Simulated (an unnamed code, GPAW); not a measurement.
# TiTeO (model structure): what the settings do to the optical spectrum, part 2 of 2

Settings are changed, step by step, from a base run on TiTeO (model structure). The cell was made here by substitution or stacking, whether or not such a phase is known. The cell is first relaxed with the unnamed code.

GPAW 26.7.0; DFT, RPBE, plane-wave PAW (GPAW data sets), scalar-relativistic, RPA, optical limit.

So far. Step 5 (Dielectric function, RPA): The most distinct maxima of the absorbance of the free sheet, E ∥ x lie at 1.84, 3.59, 4.70 and 7.67 eV, the highest at 7.67 eV. Step 6 (Tetrahedron sum): The strongest peak goes from 7.66 to 7.76 eV.

### Step 8. Local-field cutoff, 20 eV

The size of the dielectric matrix is changed.

Input file df.py:

```python
from gpaw.response.df import DielectricFunction

df = DielectricFunction('full.gpw', frequencies={'type': 'nonlinear', 'domega0': 0.03, 'omega2': 8},
                        ecut=20,
                        eta=0.2,
                        nbands=46,
                        truncation='2D',
                        rate=0.03,
                        txt='df.txt')
for direction in ['z']:
    df.get_polarizability(xc='RPA', direction=direction, filename=f'df_{direction}.csv')
```

Launch:

```bash
> OMP_NUM_THREADS=1 python df.py
```

Numbers of over 12 decimals in the logs are rounded to 6 here.

The program printed:

```text
Using integrator: PointIntegrator
NonLinearFrequencyDescriptor(from 0.000 to 78.754 eV, 518 points)
Nonperiodic BCs:  [False False  True]
Using integrator: PointIntegrator
NonLinearFrequencyDescriptor(from 0.000 to 78.754 eV, 518 points)
Nonperiodic BCs:  [False False  True]
Using integrator: PointIntegrator

Calculating chi0 body with:
    Ground state adapter containing:
    Number of spins: 1
    Number of kpoints: 900
    Number of irreducible kpoints: 91
    Number of completely occupied states: 10
    Number of partially occupied states: 14

[...]
Integral kind: spectral function wings

Calculating drude chi0 with:
    Number of frequency points:518
    Plasma frequency decay rate: 0.03 eV

    Ground state adapter containing:
    Number of spins: 1
    Number of kpoints: 900
    Number of irreducible kpoints: 91
    Number of completely occupied states: 10
    Number of partially occupied states: 14

Symmetries of q_c:
    Direct symmetries (Uq -> q): 6
    Indirect symmetries (TUq -> q): 6
In total 12 allowed symmetries.

91 groups of equivalent kpoints. 89.888889% reduction.

Integral kind: intraband
Plasma frequency:
[[1.01-0.j 0.  +0.j 0.  -0.j]
 [0.  +0.j 1.01-0.j 0.  -0.j]
 [0.  -0.j 0.  +0.j 0.01-0.j]]
```

The local-field cutoff is low, so local fields may not be converged.

The Im polarisability per area has structure finer than the step of the table below, so its rows give means over 0.5 eV, whole bins alone (the curve runs from 0.305 to 16.5 eV). Peaks (eV: height): base run 11.40: 0.249; local-field cutoff, 20 eV 11.40: 0.242.

The runs together. The Im polarisability per area by photon energy; means over each step:

```csv
photon energy (eV),base run (Å),"local-field cutoff, 20 eV (Å)"
1.0,0.00106,0.00106
1.5,0.00176,0.00172
2.0,0.00265,0.00254
2.5,0.00437,0.00414
3.0,0.00675,0.00649
3.5,0.00694,0.00676
4.0,0.00720,0.00702
4.5,0.00966,0.00951
5.0,0.0144,0.0142
5.5,0.0213,0.0212
6.0,0.0439,0.0433
6.5,0.0546,0.0535
7.0,0.0580,0.0586
7.5,0.0833,0.0848
8.0,0.125,0.124
8.5,0.132,0.126
9.0,0.121,0.115
9.5,0.133,0.128
10.0,0.158,0.156
10.5,0.180,0.172
11.0,0.208,0.199
11.5,0.241,0.232
12.0,0.199,0.189
12.5,0.173,0.167
13.0,0.171,0.167
13.5,0.201,0.191
14.0,0.227,0.210
14.5,0.250,0.234
15.0,0.247,0.239
15.5,0.233,0.227
16.0,0.267,0.260
```

### Step 9. Broadening, 0.3 eV

The broadening is typed; it stands in for lifetimes and for the finite mesh, and it sets peak heights.

Input file df.py:

```python
from gpaw.response.df import DielectricFunction

df = DielectricFunction('full.gpw', frequencies={'type': 'nonlinear', 'domega0': 0.03, 'omega2': 8},
                        ecut=30,
                        eta=0.3,
                        nbands=46,
                        truncation='2D',
                        rate=0.03,
                        txt='df.txt')
for direction in ['x']:
    df.get_polarizability(xc='RPA', direction=direction, filename=f'df_{direction}.csv')
```

Launch:

```bash
> OMP_NUM_THREADS=1 python df.py
```

The program printed:

```text
Using integrator: PointIntegrator
NonLinearFrequencyDescriptor(from 0.000 to 78.754 eV, 518 points)
Nonperiodic BCs:  [False False  True]
Using integrator: PointIntegrator
NonLinearFrequencyDescriptor(from 0.000 to 78.754 eV, 518 points)
Nonperiodic BCs:  [False False  True]
Using integrator: PointIntegrator

Calculating chi0 body with:
    Ground state adapter containing:
    Number of spins: 1
    Number of kpoints: 900
    Number of irreducible kpoints: 91
    Number of completely occupied states: 10
    Number of partially occupied states: 14

[...]
Integral kind: spectral function wings

Calculating drude chi0 with:
    Number of frequency points:518
    Plasma frequency decay rate: 0.03 eV

    Ground state adapter containing:
    Number of spins: 1
    Number of kpoints: 900
    Number of irreducible kpoints: 91
    Number of completely occupied states: 10
    Number of partially occupied states: 14

Symmetries of q_c:
    Direct symmetries (Uq -> q): 6
    Indirect symmetries (TUq -> q): 6
In total 12 allowed symmetries.

91 groups of equivalent kpoints. 89.888889% reduction.

Integral kind: intraband
Plasma frequency:
[[1.01-0.j 0.  +0.j 0.  -0.j]
 [0.  +0.j 1.01-0.j 0.  -0.j]
 [0.  -0.j 0.  +0.j 0.01-0.j]]
```

Numbers from this step:

```
strongest absorbance peak : 7.614 eV
peak absorbance           : 12.59 %
```

The runs together. The absorbance of the free sheet by photon energy; read off at these points:

```csv
photon energy (eV),base run (%),"broadening, 0.3 eV (%)"
0.50,2.13,2.12
1.00,6.79,6.03
1.50,7.18,7.12
1.84,10.7,9.32
1.88,10.6,9.35
2.00,9.80,9.05
2.50,6.62,7.01
3.00,8.02,7.72
3.50,8.18,7.88
3.59,8.35,7.93
4.00,6.51,6.82
4.50,7.41,7.38
4.70,8.61,8.09
5.00,8.30,8.16
5.50,7.75,7.72
6.00,6.56,6.90
6.50,7.76,7.86
7.00,10.3,10.1
7.50,13.3,12.5
7.61,13.4,12.6
7.67,13.4,12.6
8.00,11.7,11.3
8.50,8.62,8.70
9.00,6.32,6.66
9.50,6.05,6.05
10.00,4.96,5.21
10.50,4.87,5.00
11.00,4.63,4.81
11.50,4.83,4.82
12.00,4.36,4.47
12.50,4.04,4.16
13.00,3.86,3.96
13.50,3.98,4.01
14.00,3.91,3.94
14.50,3.77,3.84
15.00,3.99,3.96
15.50,3.73,3.76
16.00,3.39,3.47
16.50,3.40,3.44
```

The strongest peak goes from 7.66 to 7.61 eV.

### Step 10. Runs side by side

Missteps, static runs and runs along another axis are left out of this table.

The series side by side:

```csv
no.,run,strongest absorbance peak (eV)
1,"dielectric function, RPA",7.660
2,tetrahedron sum,7.759
3,"broadening, 0.3 eV",7.614
```

### Step 11. Summary of results

```yaml
strongest_absorbance_peak: 7.66 eV
peak_absorbance: 13.4 %
```

In the base run the highest peak of the absorbance, the carriers’ rise at the lowest energies apart, is 13.4 % of normally incident light, at 7.66 eV (E ∥ x, up to 17 eV). The carriers' damping of 0.03 eV is typed, not computed; it shapes the response at the lowest energies. The run has no spin polarisation; magnetic order or correlation, untested here, could change the spectrum. Spin-orbit coupling is left out although heavy atoms are present. The sum runs over mesh points, so small or evenly spaced maxima can still be ripples of the mesh. The curves end at 17 eV, about where the summed bands run out. GPAW gives the polarisability directly, with the Coulomb interaction cut off across the sheet. In this version of GPAW the matrix elements of the optical limit are incomplete, which can lower ε − 1 by up to a tenth where first-row anions or d states rule, and shift it by more in d metals. GPAW's carrier term has the form −ωp²/(ω + i·rate)², which damps like twice the rate and fails at low energy, so the curves leave the lowest energies out.

[Machine, clock and banner lines and Python warnings are left out of the logs.]

[Logs are printed without paths, hosts, clocks, repeated set-up lines and the standing remarks that a program may print on its own settings, such as how far it seeks lower states.]

[Hosts, paths, dates, database ids (printed as entryN), source tags and the programs' standing remarks are cut or masked in the printed files.]
